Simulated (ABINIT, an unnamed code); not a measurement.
# SiC (Moissanite 3C): response to strain, field and displacements, part 2 of 4

How stiff is SiC (Moissanite 3C), and how do its ions respond?

ABINIT 10.8.3; DFT LDA, scalar-relativistic, plane waves, PseudoDojo norm-conserving pseudopotentials.

So far. Step 5 (Linear response at Γ): The acoustic modes at Γ come out as far as 0.4 cm⁻¹ from zero, where they should vanish, a small numerical error; the Born charges miss their sum rule by 4.0e-8 e, which is good. The relaxed cell has a = 4.326 Å (conventional setting).

**6. Zone-centre analysis**

anaddb reads the merged derivatives, imposes the acoustic sum rule and charge neutrality, and adds the LO-TO term along chosen directions. Relaxed-ion constants follow from the clamped ones, the internal strain and the force constants.

anaddb.abi

```
ddb_filepath "gamma_DDB"
output_file "anaddb.abo"
outdata_prefix "anaddb"
asr 1
chneut 1
enunit 2
eivec 1
nph1l 1
qph1l 0.0 0.0 0.0 1.0
dieflag 3
nph2l 3
qph2l 
    1.0 0.0 0.0 0.0
    0.0 0.0 1.0 0.0
    1.0 1.0 1.0 0.0
elaflag 3
instrflag 1
piezoflag 3
```

mrgddb.in

```
gamma_DDB
merged
2
dfpt_gammao_DS2_DDB
gso_DDB
```

The run is started by

```console
mrgddb < mrgddb.in > mrgddb.log
OMP_NUM_THREADS=1 anaddb anaddb.abi > anaddb.log
```

anaddb.abo, the main output file:

```text
[banners, grids, parts of the stress and lines that vanish by symmetry left out]
-outvars_anaddb: echo values of input variables ----------------------

 Flags :
[...]
Dielectric Tensor and Effective Charges
[...]
Effective charge tensors after
[...]
Phonon wavevector (reduced coordinates) :  0.00000  0.00000  0.00000
 Phonon energies in Hartree :
[...]
Phonon energies in meV     :
-  0.000000E+00  0.000000E+00  0.000000E+00  9.893816E+01  9.893816E+01
-  9.893816E+01
 Phonon frequencies in cm-1    :
-  0.000000E+00  0.000000E+00  0.000000E+00  7.979901E+02  7.979901E+02
-  7.979901E+02
 Phonon frequencies in Thz     :
-  0.000000E+00  0.000000E+00  0.000000E+00  2.392314E+01  2.392314E+01
-  2.392314E+01
 Phonon energies in Kelvin  :
-  0.000000E+00  0.000000E+00  0.000000E+00  1.148130E+03  1.148130E+03
-  1.148130E+03
[...]
-  1  0.00000000E+00  0.00000000E+00 -3.69884989E-03
-     0.00000000E+00  0.00000000E+00  0.00000000E+00
-  2  0.00000000E+00  0.00000000E+00 -3.69885018E-03
-     0.00000000E+00  0.00000000E+00  0.00000000E+00
[...]
-  1  2.14686133E-07  3.69884988E-03  0.00000000E+00
-     0.00000000E+00  0.00000000E+00  0.00000000E+00
-  2  2.14686149E-07  3.69885017E-03  0.00000000E+00
-     0.00000000E+00  0.00000000E+00  0.00000000E+00
[...]
-  1  3.69884988E-03 -2.14686133E-07  0.00000000E+00
-     0.00000000E+00  0.00000000E+00  0.00000000E+00
-  2  3.69885017E-03 -2.14686149E-07  0.00000000E+00
-     0.00000000E+00  0.00000000E+00  0.00000000E+00
[...]
-  1  0.00000000E+00  0.00000000E+00  2.41888513E-03
-     0.00000000E+00  0.00000000E+00  0.00000000E+00
-  2  0.00000000E+00  0.00000000E+00 -5.65611463E-03
-     0.00000000E+00  0.00000000E+00  0.00000000E+00
[...]
-  1  4.52707786E-07 -2.41888508E-03  0.00000000E+00
-     0.00000000E+00  0.00000000E+00  0.00000000E+00
-  2 -1.05857327E-06  5.65611453E-03  0.00000000E+00
-     0.00000000E+00  0.00000000E+00  0.00000000E+00
[...]
-  1  2.41888508E-03  4.52707786E-07  0.00000000E+00
-     0.00000000E+00  0.00000000E+00  0.00000000E+00
-  2 -5.65611453E-03 -1.05857327E-06  0.00000000E+00
-     0.00000000E+00  0.00000000E+00  0.00000000E+00
[...]
-     1          0.000000    -0.000000     0.000000     0.000000
-     2         -0.000000    -0.000000    -0.000000     0.000000
-     3         -0.000000     0.000000    -0.000000     0.000000
-     4          0.000000    -0.000000     3.573413     3.573413
-     5          0.000669    -3.573413    -0.000000     3.573413
-     6          3.573413     0.000669    -0.000000     3.573413
[...]
-   1     Real    0.0000E+00  0.0000E+00  0.0000E+00  0.0000E+00  0.0000E+00  0.0000E+00  0.0000E+00
[...]
-   2     Real    0.0000E+00  0.0000E+00  0.0000E+00  0.0000E+00  0.0000E+00  0.0000E+00  0.0000E+00
[...]
-   3     Real    0.0000E+00  0.0000E+00  0.0000E+00  0.0000E+00  0.0000E+00  0.0000E+00  0.0000E+00
[...]
-   4     Real    0.0000E+00  0.0000E+00  4.8322E-04  0.0000E+00  0.0000E+00  0.0000E+00  4.8322E-04
[...]
-   5     Real    1.6926E-11  4.8322E-04  0.0000E+00 -9.0438E-08  0.0000E+00  0.0000E+00  4.8322E-04
[...]
-   6     Real    4.8322E-04  1.6926E-11  0.0000E+00  9.0438E-08  0.0000E+00  0.0000E+00  4.8322E-04
[...]
Phonon at Gamma, with non-analyticity in the
[...]
Phonon energies in Hartree :
[...]
Phonon energies in meV     :
-  0.000000E+00  0.000000E+00  0.000000E+00  9.893816E+01  9.893816E+01
-  1.207549E+02
 Phonon frequencies in cm-1    :
-  0.000000E+00  0.000000E+00  0.000000E+00  7.979901E+02  7.979901E+02
-  9.739536E+02
 Phonon frequencies in Thz     :
-  0.000000E+00  0.000000E+00  0.000000E+00  2.392314E+01  2.392314E+01
-  2.919840E+01
 Phonon energies in Kelvin  :
-  0.000000E+00  0.000000E+00  0.000000E+00  1.148130E+03  1.148130E+03
-  1.401302E+03
[...]
-  1  0.00000000E+00  0.00000000E+00 -3.69884989E-03
-     0.00000000E+00  0.00000000E+00  0.00000000E+00
-  2  0.00000000E+00  0.00000000E+00 -3.69885018E-03
-     0.00000000E+00  0.00000000E+00  0.00000000E+00
[...]
Phonon at Gamma, with non-analyticity in the
[...]
Phonon energies in Hartree :
[...]
Phonon energies in meV     :
-  0.000000E+00  0.000000E+00  0.000000E+00  9.893816E+01  9.893816E+01
-  1.207549E+02
 Phonon frequencies in cm-1    :
-  0.000000E+00  0.000000E+00  0.000000E+00  7.979901E+02  7.979901E+02
-  9.739536E+02
 Phonon frequencies in Thz     :
-  0.000000E+00  0.000000E+00  0.000000E+00  2.392314E+01  2.392314E+01
-  2.919840E+01
 Phonon energies in Kelvin  :
-  0.000000E+00  0.000000E+00  0.000000E+00  1.148130E+03  1.148130E+03
-  1.401302E+03
[...]
Phonon at Gamma, with non-analyticity in the
[...]
Phonon energies in Hartree :
[...]
Phonon energies in meV     :
-  0.000000E+00  0.000000E+00  0.000000E+00  9.893816E+01  9.893816E+01
-  1.207549E+02
 Phonon frequencies in cm-1    :
-  0.000000E+00  0.000000E+00  0.000000E+00  7.979901E+02  7.979901E+02
-  9.739536E+02
 Phonon frequencies in Thz     :
-  0.000000E+00  0.000000E+00  0.000000E+00  2.392314E+01  2.392314E+01
-  2.919840E+01
 Phonon energies in Kelvin  :
-  0.000000E+00  0.000000E+00  0.000000E+00  1.148130E+03  1.148130E+03
-  1.401302E+03
[...]
-  1  1.08925208E-06 -3.69884603E-03 -5.23714132E-06
-     0.00000000E+00  0.00000000E+00  0.00000000E+00
-  2  1.08928407E-06 -3.69884629E-03 -5.23710983E-06
-     0.00000000E+00  0.00000000E+00  0.00000000E+00
[...]
-  1  3.69884956E-03  1.08767777E-06  1.12613216E-06
-     0.00000000E+00  0.00000000E+00  0.00000000E+00
-  2  3.69884982E-03  1.08764597E-06  1.12610037E-06
-     0.00000000E+00  0.00000000E+00  0.00000000E+00
[...]
-  1  4.58141700E-04  1.43468462E-03 -1.89282632E-03
-     0.00000000E+00  0.00000000E+00  0.00000000E+00
-  2 -1.07127947E-03 -3.35474413E-03  4.42602360E-03
-     0.00000000E+00  0.00000000E+00  0.00000000E+00
[...]
-  1  1.92113934E-03 -1.35733202E-03 -5.63807318E-04
-     0.00000000E+00  0.00000000E+00  0.00000000E+00
-  2 -4.49222834E-03  3.17386940E-03  1.31835894E-03
-     0.00000000E+00  0.00000000E+00  0.00000000E+00
[...]
Direction                     Dielectric constant
[...]
Elastic Tensor (clamped ion) (unit:10^2GP):
[...]
Elastic Tensor (relaxed ion) (unit:10^2GP):
[...]
Calculation of the tensor related to piezoelectric effetc
[...]
Proper piezoelectric constants (clamped ion) (unit:c/m^2)
[...]
Proper piezoelectric constants (relaxed ion) (unit:c/m^2)
[...]
0.00000000      0.04256382     -0.00000000
     -0.00000000     -0.00000000      0.04256382
-
```

Read from the output:

- miss of the charge sum rule: 0 e
- mean static dielectric constant: 10.23
- highest mode moved by the LO-TO term: 974.0 cm⁻¹

No LO-TO term; unit eigenvectors of the mass-weighted matrix, from anaddb's displacements. The modes at Γ (shares of kinetic energy by element, %):

```csv
mode,frequency (cm⁻¹),symmetry,Si %,C %
1,0.0,acoustic,70,30
2,0.0,acoustic,70,30
3,0.0,acoustic,70,30
4,798.0,T2,30,70
5,798.0,T2,30,70
6,798.0,T2,30,70
```

Displacements in mode 4 (798.0 cm⁻¹), the largest set to 1:
```
Si1  0.00  0.00  0.43
C2   0.00  0.00 -1.00
```

Trace of the oscillator strength, degenerate modes summed. Infrared lines, with heights relative to the strongest:

```csv
position (cm⁻¹),lines merged,"IR intensity, relative"
798,3,100
```

Static dielectric tensor (ions relaxed, fixed cell):

```
10.23  0.00  0.00
 0.00 10.23  0.00
 0.00  0.00 10.23
```

C, clamped ions (GPa):

```
404.3 141.2 141.2   0.0   0.0   0.0
141.2 404.3 141.2   0.0   0.0   0.0
141.2 141.2 404.3   0.0   0.0   0.0
  0.0   0.0   0.0 285.1   0.0   0.0
  0.0   0.0   0.0   0.0 285.1   0.0
  0.0   0.0   0.0   0.0   0.0 285.1
```

C, relaxed ions (GPa):

```
404.3 141.2 141.2   0.0   0.0   0.0
141.2 404.3 141.2   0.0   0.0   0.0
141.2 141.2 404.3   0.0   0.0   0.0
  0.0   0.0   0.0 254.9   0.0   0.0
  0.0   0.0   0.0   0.0 254.9   0.0
  0.0   0.0   0.0   0.0   0.0 254.9
```

Piezoelectric e, clamped ions (C/m²). Tensor:

```csv
field along,xx,yy,zz,yz,xz,xy
x,0,0,0,-0.9051,0,0
y,0,0,0,0,-0.9051,0
z,0,0,0,0,0,-0.9051
```

Piezoelectric e, relaxed ions (C/m²). Tensor:

```csv
field along,xx,yy,zz,yz,xz,xy
x,0,0,0,0.0426,0,0
y,0,0,0,0,0.0426,0
z,0,0,0,0,0,0.0426
```

The rule moves no optical mode by more than 0.1 cm⁻¹.

**7. Sum rules set otherwise (asr 0)**

Without the rule the raw error of the acoustic modes shows.

anaddb.abi, as its differences from that of step 6:

```diff
@@ -3,4 +3,4 @@
 outdata_prefix "anaddb"
-asr 1
-chneut 1
+asr 0
+chneut 0
 enunit 2
```

mrgddb.in is that of step 6.

anaddb.abo, the main output file:

```text
[banners, grids, parts of the stress and lines that vanish by symmetry left out]
-outvars_anaddb: echo values of input variables ----------------------

 Flags :
[...]
Dielectric Tensor and Effective Charges
[...]
Effective charge tensors after
[...]
Phonon wavevector (reduced coordinates) :  0.00000  0.00000  0.00000
 Phonon energies in Hartree :
[...]
Phonon energies in meV     :
-  5.148058E-02  5.148059E-02  5.148063E-02  9.893819E+01  9.893819E+01
-  9.893819E+01
 Phonon frequencies in cm-1    :
-  4.152189E-01  4.152190E-01  4.152193E-01  7.979904E+02  7.979904E+02
-  7.979904E+02
 Phonon frequencies in Thz     :
-  1.244795E-02  1.244795E-02  1.244796E-02  2.392315E+01  2.392315E+01
-  2.392315E+01
 Phonon energies in Kelvin  :
-  5.974073E-01  5.974074E-01  5.974079E-01  1.148130E+03  1.148130E+03
-  1.148130E+03
[...]
-  1  6.83362479E-07 -8.12491799E-07  3.69885080E-03
-     0.00000000E+00  0.00000000E+00  0.00000000E+00
-  2  6.83361877E-07 -8.12491083E-07  3.69884754E-03
-     0.00000000E+00  0.00000000E+00  0.00000000E+00
[...]
-  1  9.78721526E-07  3.69885073E-03  8.12310966E-07
-     0.00000000E+00  0.00000000E+00  0.00000000E+00
-  2  9.78720664E-07  3.69884747E-03  8.12310250E-07
-     0.00000000E+00  0.00000000E+00  0.00000000E+00
[...]
-  1  3.69885076E-03 -9.78571412E-07 -6.83577425E-07
-     0.00000000E+00  0.00000000E+00  0.00000000E+00
-  2  3.69884750E-03 -9.78570550E-07 -6.83576823E-07
-     0.00000000E+00  0.00000000E+00  0.00000000E+00
[...]
-  1  0.00000000E+00 -1.98758766E-07 -2.41888349E-03
-     0.00000000E+00  0.00000000E+00  0.00000000E+00
-  2  0.00000000E+00  4.64760990E-07  5.65611624E-03
-     0.00000000E+00  0.00000000E+00  0.00000000E+00
[...]
-  1  6.65920871E-07 -2.41888340E-03  1.98758957E-07
-     0.00000000E+00  0.00000000E+00  0.00000000E+00
-  2 -1.55713405E-06  5.65611603E-03 -4.64761436E-07
-     0.00000000E+00  0.00000000E+00  0.00000000E+00
[...]
-  1  2.41888341E-03  6.65920928E-07  0.00000000E+00
-     0.00000000E+00  0.00000000E+00  0.00000000E+00
-  2 -5.65611605E-03 -1.55713419E-06  0.00000000E+00
-     0.00000000E+00  0.00000000E+00  0.00000000E+00
[...]
-     1          0.000000    -0.000000     0.000002     0.000002
-     2          0.000000     0.000002     0.000000     0.000002
-     3          0.000002    -0.000000    -0.000000     0.000002
-     4          0.000001    -0.000294    -3.573413     3.573413
-     5          0.000984    -3.573413     0.000294     3.573413
-     6          3.573413     0.000984     0.000001     3.573413
[...]
-   1     Real    0.0000E+00  0.0000E+00  0.0000E+00  0.0000E+00  0.0000E+00  0.0000E+00  0.0000E+00
[...]
-   2     Real    0.0000E+00  0.0000E+00  0.0000E+00  0.0000E+00  0.0000E+00  0.0000E+00  0.0000E+00
[...]
-   3     Real    0.0000E+00  0.0000E+00  0.0000E+00  0.0000E+00  0.0000E+00  0.0000E+00  0.0000E+00
[...]
-   4     Real    0.0000E+00  3.2627E-12  4.8322E-04 -1.1833E-14 -1.4400E-10  3.9706E-08  4.8322E-04
[...]
-   5     Real    3.6624E-11  4.8322E-04  3.2627E-12 -1.3303E-07  1.0931E-11 -3.9706E-08  4.8322E-04
[...]
-   6     Real    4.8322E-04  3.6624E-11  0.0000E+00  1.3303E-07  1.3307E-10  3.6635E-14  4.8322E-04
[...]
Phonon at Gamma, with non-analyticity in the
[...]
Phonon energies in Hartree :
[...]
Phonon energies in meV     :
-  5.148058E-02  5.148059E-02  5.148063E-02  9.893819E+01  9.893819E+01
-  1.207549E+02
 Phonon frequencies in cm-1    :
-  4.152189E-01  4.152190E-01  4.152193E-01  7.979904E+02  7.979904E+02
-  9.739539E+02
 Phonon frequencies in Thz     :
-  1.244795E-02  1.244795E-02  1.244796E-02  2.392315E+01  2.392315E+01
-  2.919840E+01
 Phonon energies in Kelvin  :
-  5.974073E-01  5.974074E-01  5.974080E-01  1.148130E+03  1.148130E+03
-  1.401302E+03
[...]
-  1  6.21731714E-07 -8.10752938E-07  3.69885081E-03
-     0.00000000E+00  0.00000000E+00  0.00000000E+00
-  2  6.21731349E-07 -8.10752224E-07  3.69884755E-03
-     0.00000000E+00  0.00000000E+00  0.00000000E+00
[...]
Phonon at Gamma, with non-analyticity in the
[...]
Phonon energies in Hartree :
[...]
Phonon energies in meV     :
-  5.148058E-02  5.148059E-02  5.148063E-02  9.893819E+01  9.893819E+01
-  1.207549E+02
 Phonon frequencies in cm-1    :
-  4.152189E-01  4.152190E-01  4.152193E-01  7.979904E+02  7.979904E+02
-  9.739539E+02
 Phonon frequencies in Thz     :
-  1.244795E-02  1.244795E-02  1.244796E-02  2.392315E+01  2.392315E+01
-  2.919840E+01
 Phonon energies in Kelvin  :
-  5.974073E-01  5.974074E-01  5.974079E-01  1.148130E+03  1.148130E+03
-  1.401302E+03
[...]
Phonon at Gamma, with non-analyticity in the
[...]
Phonon energies in Hartree :
[...]
Phonon energies in meV     :
-  5.148058E-02  5.148059E-02  5.148063E-02  9.893819E+01  9.893819E+01
-  1.207549E+02
 Phonon frequencies in cm-1    :
-  4.152189E-01  4.152190E-01  4.152193E-01  7.979904E+02  7.979904E+02
-  9.739539E+02
 Phonon frequencies in Thz     :
-  1.244795E-02  1.244795E-02  1.244796E-02  2.392315E+01  2.392315E+01
-  2.919840E+01
 Phonon energies in Kelvin  :
-  5.974073E-01  5.974075E-01  5.974079E-01  1.148130E+03  1.148130E+03
-  1.401302E+03
[...]
-  1  1.82496687E-04 -3.66574499E-03 -4.58809377E-04
-     0.00000000E+00  0.00000000E+00  0.00000000E+00
-  2  1.82496139E-04 -3.66574215E-03 -4.58809359E-04
-     0.00000000E+00  0.00000000E+00  0.00000000E+00
[...]
-  1  3.69283456E-03  1.67870562E-04  1.27631385E-04
-     0.00000000E+00  0.00000000E+00  0.00000000E+00
-  2  3.69283170E-03  1.67870805E-04  1.27631664E-04
-     0.00000000E+00  0.00000000E+00  0.00000000E+00
[...]
-  1  4.58010014E-04  1.43477647E-03 -1.89278649E-03
-     0.00000000E+00  0.00000000E+00  0.00000000E+00
-  2 -1.07097257E-03 -3.35496213E-03  4.42593470E-03
-     0.00000000E+00  0.00000000E+00  0.00000000E+00
[...]
-  1  1.92116937E-03 -1.35723299E-03 -5.63936378E-04
-     0.00000000E+00  0.00000000E+00  0.00000000E+00
-  2 -4.49230288E-03  3.17364090E-03  1.31866198E-03
-     0.00000000E+00  0.00000000E+00  0.00000000E+00
[...]
Direction                     Dielectric constant
[...]
Elastic Tensor (clamped ion) (unit:10^2GP):
[...]
Elastic Tensor (relaxed ion) (unit:10^2GP):
[...]
Calculation of the tensor related to piezoelectric effetc
[...]
Proper piezoelectric constants (clamped ion) (unit:c/m^2)
[...]
Proper piezoelectric constants (relaxed ion) (unit:c/m^2)
[...]
0.00000000      0.04256382     -0.00000000
     -0.00000000     -0.00000000      0.04256382
-
```

Zone-centre frequencies as printed; negative means imaginary. Modes:

```csv
mode,frequency (cm⁻¹)
1,0.42
2,0.42
3,0.42
4,798
5,798
6,798
```

[end of part 2 of 4]

[Host names and launcher messages were left out of these logs when they were recorded.]

[Logs are printed without paths, hosts, clocks, repeated set-up lines and the standing remarks that a program may print on its own settings, such as how far it seeks lower states.]

[Hosts, paths, dates, database ids (printed as entryN), source tags and the programs' standing remarks are cut or masked in the printed files.]
